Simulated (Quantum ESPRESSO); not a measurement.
# Tuning a hybrid functional on GaSb, part 2 of 3

Aim: the gap of GaSb for a series of mixing parameters, and the slope.

Quantum ESPRESSO 7.5; DFT PBE, scalar-relativistic, plane waves, PseudoDojo norm-conserving pseudopotentials, table sr-pbe-0.4.1-standard (the session's first sound run).

So far. Step 2 (Ground state): The run ends at a pressure of 2.31 GPa.

The database entry behind the starting cell differs from later determinations by our own check (about 0.4 % long), so it need not match the best structure at ambient conditions.

## (3) Hybrid run, α = 0.01

A share α of the semilocal exchange (in the screened form, of its short-range part) is replaced by exact exchange; cell, mesh and files are the same in all hybrid runs, which are listed by α.

This step: DFT HSE-type hybrid, scalar-relativistic, plane waves, PseudoDojo norm-conserving pseudopotentials, table sr-pbe-0.4.1-standard (Quantum ESPRESSO 7.5).

The input, scf.in:

```
&control
   calculation = 'scf'
   prefix = 'x'
   outdir = './tmp'
   pseudo_dir = './pseudo'
   tprnfor = .false.
   tstress = .false.
/
&system
   ibrav = 0
   nat = 2
   ntyp = 2
   ecutwfc = 80.0
   input_dft = 'hse'
   occupations = 'smearing'
   smearing = 'gaussian'
   degauss = 0.001
   nqx1 = 3
   nqx2 = 3
   nqx3 = 3
   ecutfock = 120
   exx_fraction = 0.01
/
&electrons
   conv_thr = 1.0d-08
   mixing_beta = 0.7
   electron_maxstep = 100
/
ATOMIC_SPECIES
 Ga     69.7230  Ga.upf
 Sb    121.7600  Sb.upf
CELL_PARAMETERS angstrom
     0.000000000    3.059000000    3.059000000
     3.059000000    0.000000000    3.059000000
     3.059000000    3.059000000    0.000000000
ATOMIC_POSITIONS crystal
 Ga     0.000000000   0.000000000   0.000000000
 Sb     0.750000000   0.750000000   0.750000000
K_POINTS automatic
 6 6 6 0 0 0
```

Run with:

```console
$ OMP_NUM_THREADS=1 mpirun -n 4 pw.x -nk 4 -in scf.in > scf.out
```

Output:

```text
[banner, memory and clock lines left out]
Program PWSCF v.7.5

     IMPORTANT: XC functional enforced from input :
     Exchange-correlation= HSE
                           (   1   4  12   4   0   0   0)
     EXX-fraction              =        0.25
     Any further DFT definition will be discarded
     Please, verify this is what you really want

     EXX fraction changed:   0.01
     Message from routine setup :
     BEWARE: nonlinear core correction is not consistent with hybrid XC
     Message from routine setup:
     using ibrav=0 with symmetry is DISCOURAGED, use correct ibrav instead

     EXX: q-point mesh:     3    3    3
     EXX: setup a grid of 189 q-points centered on each k-point
     (set verbosity='high' to see the list)

     G-vector sticks info

     bravais-lattice index     =            0
     lattice parameter (alat)  =       8.1751  a.u.
     unit-cell volume          =     386.3359 (a.u.)^3
     number of atoms/cell      =            2
     number of atomic types    =            2
     number of electrons       =        28.00
     number of Kohn-Sham states=           18
     kinetic-energy cutoff     =      80.0000  Ry
     charge density cutoff     =     320.0000  Ry
     cutoff for Fock operator  =     120.0000  Ry
     scf convergence threshold =      1.0E-08
     mixing beta               =       0.7000
     number of iterations used =            8  plain     mixing
     Exchange-correlation= HSE
                           (   1   4  12   4   0   0   0)
     EXX-fraction              =        0.01

     celldm(1)=   8.175105  celldm(2)=   0.000000  celldm(3)=   0.000000
     celldm(4)=   0.000000  celldm(5)=   0.000000  celldm(6)=   0.000000

     crystal axes: (cart. coord. in units of alat)
               a(1) = (   0.000000   0.707107   0.707107 )
               a(2) = (   0.707107   0.000000   0.707107 )
               a(3) = (   0.707107   0.707107   0.000000 )

     reciprocal axes: (cart. coord. in units 2 pi/alat)
               b(1) = ( -0.707107  0.707107  0.707107 )
               b(2) = (  0.707107 -0.707107  0.707107 )
               b(3) = (  0.707107  0.707107 -0.707107 )

     PseudoPot. # 1 for Ga read from file:
     ./pseudo/Ga.upf
     Pseudo is Norm-conserving + core correction, Zval = 13.0
     Using radial grid of 1902 points,  6 beta functions with:
                l(1) =   0
                l(2) =   0
                l(3) =   1
                l(4) =   1
                l(5) =   2
                l(6) =   2

     PseudoPot. # 2 for Sb read from file:
     ./pseudo/Sb.upf
     Pseudo is Norm-conserving + core correction, Zval = 15.0
     Using radial grid of 1434 points,  6 beta functions with:
                l(1) =   0
                l(2) =   0
                l(3) =   1
                l(4) =   1
                l(5) =   2
                l(6) =   2

     atomic species   valence    mass     pseudopotential
     Ga               13.00    69.72300     Ga( 1.00)
     Sb               15.00   121.76000     Sb( 1.00)

     24 Sym. Ops. (no inversion) found

   Cartesian axes

     site n.     atom                  positions (alat units)
         1        Ga     tau(   1) = (   0.0000000   0.0000000   0.0000000  )
         2        Sb     tau(   2) = (   1.0606602   1.0606602   1.0606602  )

     number of k points=    16  Gaussian smearing, width (Ry)=  0.0010
                       cart. coord. in units 2pi/alat
        k(    1) = (   0.0000000   0.0000000   0.0000000), wk =   0.0092593
        k(    2) = (   0.1178511   0.1178511  -0.1178511), wk =   0.0740741
        k(    3) = (   0.2357023   0.2357023  -0.2357023), wk =   0.0740741
        k(    4) = (  -0.3535534  -0.3535534   0.3535534), wk =   0.0370370
        k(    5) = (   0.2357023   0.0000000  -0.0000000), wk =   0.0555556
        k(    6) = (   0.3535534   0.1178511  -0.1178511), wk =   0.2222222
        k(    7) = (  -0.2357023  -0.4714045   0.4714045), wk =   0.2222222
        k(    8) = (  -0.1178511  -0.3535534   0.3535534), wk =   0.2222222
        k(    9) = (   0.0000000  -0.2357023   0.2357023), wk =   0.1111111
        k(   10) = (   0.4714045   0.0000000  -0.0000000), wk =   0.0555556
        k(   11) = (  -0.1178511  -0.5892557   0.5892557), wk =   0.2222222
        k(   12) = (  -0.0000000  -0.4714045   0.4714045), wk =   0.1111111
        k(   13) = (  -0.7071068   0.0000000   0.0000000), wk =   0.0277778
        k(   14) = (  -0.2357023  -0.4714045   0.7071068), wk =   0.2222222
        k(   15) = (  -0.1178511  -0.3535534   0.5892557), wk =   0.2222222
        k(   16) = (  -0.7071068   0.2357023   0.0000000), wk =   0.1111111

     Dense  grid:    37461 G-vectors     FFT dimensions: (  48,  48,  48)

     EXX: ACE will be initialized later

     Initial potential from superposition of free atoms

     starting charge      27.9968, renormalised to      28.0000
     Starting wfcs are   18 randomized atomic wfcs

     per-process dynamical memory:    32.4 Mb

     Self-consistent Calculation

     iteration #  1     ecut=    80.00 Ry     beta= 0.70
     Davidson diagonalization with overlap
     ethr =  1.00E-02,  avg # of iterations =  3.9

     Threshold (ethr) on eigenvalues was too large:
     Diagonalizing with lowered threshold

     Davidson diagonalization with overlap
     ethr =  9.33E-05,  avg # of iterations =  3.8

     total energy              =    -334.87332721 Ry
     estimated scf accuracy    <       0.02808791 Ry

     iteration #  2     ecut=    80.00 Ry     beta= 0.70
     Davidson diagonalization with overlap
     ethr =  1.00E-04,  avg # of iterations =  2.0

     total energy              =    -334.87537734 Ry
     estimated scf accuracy    <       0.00257732 Ry

     iteration #  3     ecut=    80.00 Ry     beta= 0.70
     Davidson diagonalization with overlap
     ethr =  9.20E-06,  avg # of iterations =  2.8

     total energy              =    -334.87584044 Ry
     estimated scf accuracy    <       0.00046921 Ry

     iteration #  4     ecut=    80.00 Ry     beta= 0.70
     Davidson diagonalization with overlap
     ethr =  1.68E-06,  avg # of iterations =  3.6

     total energy              =    -334.87594152 Ry
     estimated scf accuracy    <       0.00000749 Ry

     iteration #  5     ecut=    80.00 Ry     beta= 0.70
     Davidson diagonalization with overlap
     ethr =  2.68E-08,  avg # of iterations =  4.1

     total energy              =    -334.87594605 Ry
     estimated scf accuracy    <       0.00000062 Ry

     iteration #  6     ecut=    80.00 Ry     beta= 0.70
     Davidson diagonalization with overlap
[...]
k = 0.0000-0.2357 0.2357 (  4677 PWs)   bands (ev):

[...]
12.0622  13.1819

          k = 0.4714 0.0000-0.0000 (  4648 PWs)   bands (ev):

[...]
15.1535  15.1535

          k =-0.1179-0.5893 0.5893 (  4674 PWs)   bands (ev):

[...]
14.8326  15.4061

          k =-0.0000-0.4714 0.4714 (  4674 PWs)   bands (ev):

[...]
14.3652  14.4118

          k =-0.7071 0.0000 0.0000 (  4720 PWs)   bands (ev):

[...]
17.0646  17.0646

          k =-0.2357-0.4714 0.7071 (  4652 PWs)   bands (ev):

[...]
12.5895  14.9398

          k =-0.1179-0.3536 0.5893 (  4652 PWs)   bands (ev):

[...]
13.7617  14.2679

          k =-0.7071 0.2357 0.0000 (  4670 PWs)   bands (ev):

[...]
14.4337  14.4818

     the Fermi energy is     8.3503 ev

!    total energy              =    -334.87594623 Ry
     estimated scf accuracy    <          3.4E-09 Ry
     smearing contrib. (-TS)   =      -0.00000139 Ry
     internal energy E=F+TS    =    -334.87594483 Ry

     convergence has been achieved in   7 iterations

     Using ACE for calculation of exact exchange

     EXX grid:     8609 G-vectors     FFT dimensions: (  30,  30,  30)
     ACE projected onto    18 (nbndproj) and applied to    18 (nbnd) bands

     EXX: now go back to refine exchange calculation

     per-process dynamical memory:  1497.7 Mb

     Self-consistent Calculation

     iteration #  1     ecut=    80.00 Ry     beta= 0.70
     Davidson diagonalization with overlap
     ethr =  1.01E-10,  avg # of iterations =  9.8

     total energy              =    -334.34965552 Ry
     estimated scf accuracy    <       0.00006432 Ry

     iteration #  2     ecut=    80.00 Ry     beta= 0.70
     Davidson diagonalization with overlap
     ethr =  2.30E-07,  avg # of iterations =  2.0

     total energy              =    -334.34967379 Ry
     estimated scf accuracy    <       0.00000393 Ry

     iteration #  3     ecut=    80.00 Ry     beta= 0.70
     Davidson diagonalization with overlap
     ethr =  1.40E-08,  avg # of iterations =  2.0

     total energy              =    -334.34967457 Ry
     estimated scf accuracy    <       0.00000012 Ry

     iteration #  4     ecut=    80.00 Ry     beta= 0.70
     Davidson diagonalization with overlap
     ethr =  4.21E-10,  avg # of iterations =  5.0

     End of self-consistent calculation

          k = 0.0000 0.0000 0.0000 (  4645 PWs)   bands (ev):

[...]
k = 0.1179 0.1179-0.1179 (  4699 PWs)   bands (ev):

[...]
k = 0.2357 0.2357-0.2357 (  4693 PWs)   bands (ev):

[...]
k =-0.3536-0.3536 0.3536 (  4664 PWs)   bands (ev):

[...]
k = 0.2357 0.0000-0.0000 (  4681 PWs)   bands (ev):

[...]
k = 0.3536 0.1179-0.1179 (  4664 PWs)   bands (ev):

[...]
k =-0.2357-0.4714 0.4714 (  4662 PWs)   bands (ev):

[...]
k =-0.1179-0.3536 0.3536 (  4666 PWs)   bands (ev):

[...]
k = 0.0000-0.2357 0.2357 (  4677 PWs)   bands (ev):

[...]
k = 0.4714 0.0000-0.0000 (  4648 PWs)   bands (ev):

[...]
k =-0.1179-0.5893 0.5893 (  4674 PWs)   bands (ev):

[...]
k =-0.0000-0.4714 0.4714 (  4674 PWs)   bands (ev):

[...]
k =-0.7071 0.0000 0.0000 (  4720 PWs)   bands (ev):

[...]
k =-0.2357-0.4714 0.7071 (  4652 PWs)   bands (ev):

[...]
k =-0.1179-0.3536 0.5893 (  4652 PWs)   bands (ev):

[...]
k =-0.7071 0.2357 0.0000 (  4670 PWs)   bands (ev):

[...]
the Fermi energy is     8.3425 ev

!    total energy              =    -334.34967464 Ry
     estimated scf accuracy    <          5.7E-09 Ry
     smearing contrib. (-TS)   =      -0.00000005 Ry
     internal energy E=F+TS    =    -334.34967459 Ry

     convergence has been achieved in   4 iterations

     Using ACE for calculation of exact exchange
     ACE projected onto    18 (nbndproj) and applied to    18 (nbnd) bands

     total energy              =    -334.34967480 Ry
     Harris-Foulkes estimate   =    -334.34967481 Ry
     est. exchange err (dexx)  =       0.00000017 Ry
     - averaged Fock potential =       0.48637709 Ry
     + Fock energy (ACE)       =      -0.24315601 Ry

     EXX: now go back to refine exchange calculation

     per-process dynamical memory:  1483.0 Mb

     Self-consistent Calculation

     iteration #  1     ecut=    80.00 Ry     beta= 0.70
     Davidson diagonalization with overlap
     ethr =  4.21E-10,  avg # of iterations =  2.0

     Threshold (ethr) on eigenvalues was too large:
     Diagonalizing with lowered threshold

     Davidson diagonalization with overlap
     ethr =  2.67E-11,  avg # of iterations =  1.7

     End of self-consistent calculation

          k = 0.0000 0.0000 0.0000 (  4645 PWs)   bands (ev):

[...]
k = 0.1179 0.1179-0.1179 (  4699 PWs)   bands (ev):

[...]
k = 0.2357 0.2357-0.2357 (  4693 PWs)   bands (ev):

[...]
k =-0.3536-0.3536 0.3536 (  4664 PWs)   bands (ev):

[...]
k = 0.2357 0.0000-0.0000 (  4681 PWs)   bands (ev):

[...]
k = 0.3536 0.1179-0.1179 (  4664 PWs)   bands (ev):

[...]
k =-0.2357-0.4714 0.4714 (  4662 PWs)   bands (ev):

[...]
k =-0.1179-0.3536 0.3536 (  4666 PWs)   bands (ev):

[...]
k = 0.0000-0.2357 0.2357 (  4677 PWs)   bands (ev):

[...]
12.0728  13.1961

          k = 0.4714 0.0000-0.0000 (  4648 PWs)   bands (ev):

[...]
15.1732  15.1732

          k =-0.1179-0.5893 0.5893 (  4674 PWs)   bands (ev):

[...]
14.8514  15.4275

          k =-0.0000-0.4714 0.4714 (  4674 PWs)   bands (ev):

[...]
14.3850  14.4306

          k =-0.7071 0.0000 0.0000 (  4720 PWs)   bands (ev):

   -20.5105 -20.5013 -20.5013 -20.4903 -20.4859  -6.7923  -6.7198  -6.7198
    -6.7097  -6.6942  -0.7532   1.4824   5.7311   5.7311   9.2525   9.5991
    17.0887  17.0887

          k =-0.2357-0.4714 0.7071 (  4652 PWs)   bands (ev):

   -20.5076 -20.5041 -20.5030 -20.4894 -20.4869  -6.7797  -6.7302  -6.7280
    -6.7026  -6.6961  -1.5301   2.5847   5.2515   6.3154  10.9634  11.5601
    12.6038  14.9594

          k =-0.1179-0.3536 0.5893 (  4652 PWs)   bands (ev):

   -20.5066 -20.5050 -20.5022 -20.4890 -20.4872  -6.7831  -6.7293  -6.7254
    -6.7015  -6.6975  -1.0014   1.8547   4.8546   5.9494  11.1799  11.9868
    13.7784  14.2868

          k =-0.7071 0.2357 0.0000 (  4670 PWs)   bands (ev):

   -20.5081 -20.5036 -20.5013 -20.4898 -20.4864  -6.7877  -6.7253  -6.7222
    -6.7049  -6.6962  -0.7205   1.5806   5.1266   5.3009  10.9104  11.1855
    14.4524  14.5003

     the Fermi energy is     8.3426 ev

!    total energy              =    -334.34967480 Ry
     estimated scf accuracy    <          8.0E-09 Ry
     smearing contrib. (-TS)   =      -0.00000004 Ry
     internal energy E=F+TS    =    -334.34967476 Ry

     convergence has been achieved in   1 iterations

     Using ACE for calculation of exact exchange
     ACE projected onto    18 (nbndproj) and applied to    18 (nbnd) bands

!!   total energy              =    -334.34967480 Ry
     Harris-Foulkes estimate   =    -334.34967481 Ry
     est. exchange err (dexx)  =          3.4E-11 Ry
     - averaged Fock potential =       0.48631170 Ry
     + Fock energy (ACE)       =      -0.24315569 Ry

     EXX self-consistency reached

     XML data file, charge density, pseudopotentials, collected wavefunctions
```

Elapsed: 74 s, on 4 MPI ranks of Arm Neoverse V2, shared host; peak memory 1.5 GiB; 4.9 min of CPU time.

This step gave:

- free energy: -4549.0591 eV
- energy per atom: -2274.5295 eV
- gap on the mesh of this run: 0.06280 eV

At α = 0.01 the gap is 0.063 eV.

## (4) Hybrid run, α = 0.05

Against step 3, at the same geometry, the exact exchange changes.

Changes to scf.in since step 3:

```diff
@@ -21,3 +21,3 @@
    ecutfock = 120
-   exx_fraction = 0.01
+   exx_fraction = 0.05
 /
```

Output:

```text
[banner, memory and clock lines left out]
Program PWSCF v.7.5

     IMPORTANT: XC functional enforced from input :
     Exchange-correlation= HSE
                           (   1   4  12   4   0   0   0)
     EXX-fraction              =        0.25
     Any further DFT definition will be discarded
     Please, verify this is what you really want

     EXX fraction changed:   0.05
     Message from routine setup :
[...]
convergence has been achieved in   3 iterations

     Using ACE for calculation of exact exchange
     ACE projected onto    18 (nbndproj) and applied to    18 (nbnd) bands

!!   total energy              =    -332.24565794 Ry
     Harris-Foulkes estimate   =    -332.24565794 Ry
     est. exchange err (dexx)  =          8.3E-09 Ry
     - averaged Fock potential =       2.42892099 Ry
     + Fock energy (ACE)       =      -1.21445308 Ry

     EXX self-consistency reached

     XML data file, charge density, pseudopotentials, collected wavefunctions
[key lines of the parts left out:]
the Fermi energy is     8.3292 ev
```

Elapsed: 76 s, on 4 MPI ranks; peak memory 1.5 GiB.

At α = 0.05 the gap is 0.168 eV, +105 meV from α = 0.01.

## (5) Hybrid run, α = 0.1

The geometry of step 4 again, with the exact exchange changed.

Changes to scf.in since step 4:

```diff
@@ -21,3 +21,3 @@
    ecutfock = 120
-   exx_fraction = 0.05
+   exx_fraction = 0.1
 /
```

Output:

```text
[banner, memory and clock lines left out]
Program PWSCF v.7.5

     IMPORTANT: XC functional enforced from input :
     Exchange-correlation= HSE
                           (   1   4  12   4   0   0   0)
     EXX-fraction              =        0.25
     Any further DFT definition will be discarded
     Please, verify this is what you really want

     EXX fraction changed:   0.10
     Message from routine setup :
[...]
convergence has been achieved in   2 iterations

     Using ACE for calculation of exact exchange
     ACE projected onto    18 (nbndproj) and applied to    18 (nbnd) bands

!!   total energy              =    -329.61804749 Ry
     Harris-Foulkes estimate   =    -329.61804749 Ry
     est. exchange err (dexx)  =          6.2E-10 Ry
     - averaged Fock potential =       4.85118167 Ry
     + Fock energy (ACE)       =      -2.42558880 Ry

     EXX self-consistency reached

     XML data file, charge density, pseudopotentials, collected wavefunctions
[key lines of the parts left out:]
the Fermi energy is     8.3219 ev
```

Run time: 99 s. Hardware: 4 MPI ranks; peak memory 1.5 GiB.

At α = 0.1 the gap is 0.305 eV, +137 meV from α = 0.05.

## (6) Hybrid run, α = 0.15

The geometry of step 5 again, with the exact exchange changed.

Changes to scf.in since step 5:

```diff
@@ -21,3 +21,3 @@
    ecutfock = 120
-   exx_fraction = 0.1
+   exx_fraction = 0.15
 /
```

Output:

```text
[banner, memory and clock lines left out]
Program PWSCF v.7.5

     IMPORTANT: XC functional enforced from input :
     Exchange-correlation= HSE
                           (   1   4  12   4   0   0   0)
     EXX-fraction              =        0.25
     Any further DFT definition will be discarded
     Please, verify this is what you really want

     EXX fraction changed:   0.15
     Message from routine setup :
[...]
convergence has been achieved in   1 iterations

     Using ACE for calculation of exact exchange
     ACE projected onto    18 (nbndproj) and applied to    18 (nbnd) bands

!!   total energy              =    -326.99312820 Ry
     Harris-Foulkes estimate   =    -326.99312821 Ry
     est. exchange err (dexx)  =          7.6E-10 Ry
     - averaged Fock potential =       7.26681374 Ry
     + Fock energy (ACE)       =      -3.63340526 Ry

     EXX self-consistency reached

     XML data file, charge density, pseudopotentials, collected wavefunctions
[key lines of the parts left out:]
the Fermi energy is     8.2378 ev
```

Elapsed: 2 min, on 4 MPI ranks; peak memory 1.5 GiB; 8.1 min of CPU time.

At α = 0.15 the gap is 0.447 eV, +142 meV from α = 0.1.

## (7) Hybrid run, α = 0.2

The geometry of step 6 again, with the exact exchange changed.

Changes to scf.in since step 6:

```diff
@@ -21,3 +21,3 @@
    ecutfock = 120
-   exx_fraction = 0.15
+   exx_fraction = 0.2
 /
```

Output:

```text
[banner, memory and clock lines left out]
Program PWSCF v.7.5

     IMPORTANT: XC functional enforced from input :
     Exchange-correlation= HSE
                           (   1   4  12   4   0   0   0)
     EXX-fraction              =        0.25
     Any further DFT definition will be discarded
     Please, verify this is what you really want

     EXX fraction changed:   0.20
     Message from routine setup :
[...]
convergence has been achieved in   1 iterations

     Using ACE for calculation of exact exchange
     ACE projected onto    18 (nbndproj) and applied to    18 (nbnd) bands

!!   total energy              =    -324.37091419 Ry
     Harris-Foulkes estimate   =    -324.37091419 Ry
     est. exchange err (dexx)  =          1.2E-09 Ry
     - averaged Fock potential =       9.67581506 Ry
     + Fock energy (ACE)       =      -4.83790934 Ry

     EXX self-consistency reached

     XML data file, charge density, pseudopotentials, collected wavefunctions
[key lines of the parts left out:]
the Fermi energy is     8.0002 ev
```

Elapsed: 2 min, on 4 MPI ranks; peak memory 1.5 GiB.

At α = 0.2 the gap is 0.594 eV, +147 meV from α = 0.15.

[end of part 2 of 3]

[Launcher and loader lines and one remark on files are left out of these logs.]

[Logs are printed without paths, hosts, clocks, repeated set-up lines and the standing remarks that a program may print on its own settings, such as how far it seeks lower states.]

[Hosts, paths, dates, database ids (printed as entryN), source tags and the programs' standing remarks are cut or masked in the printed files.]
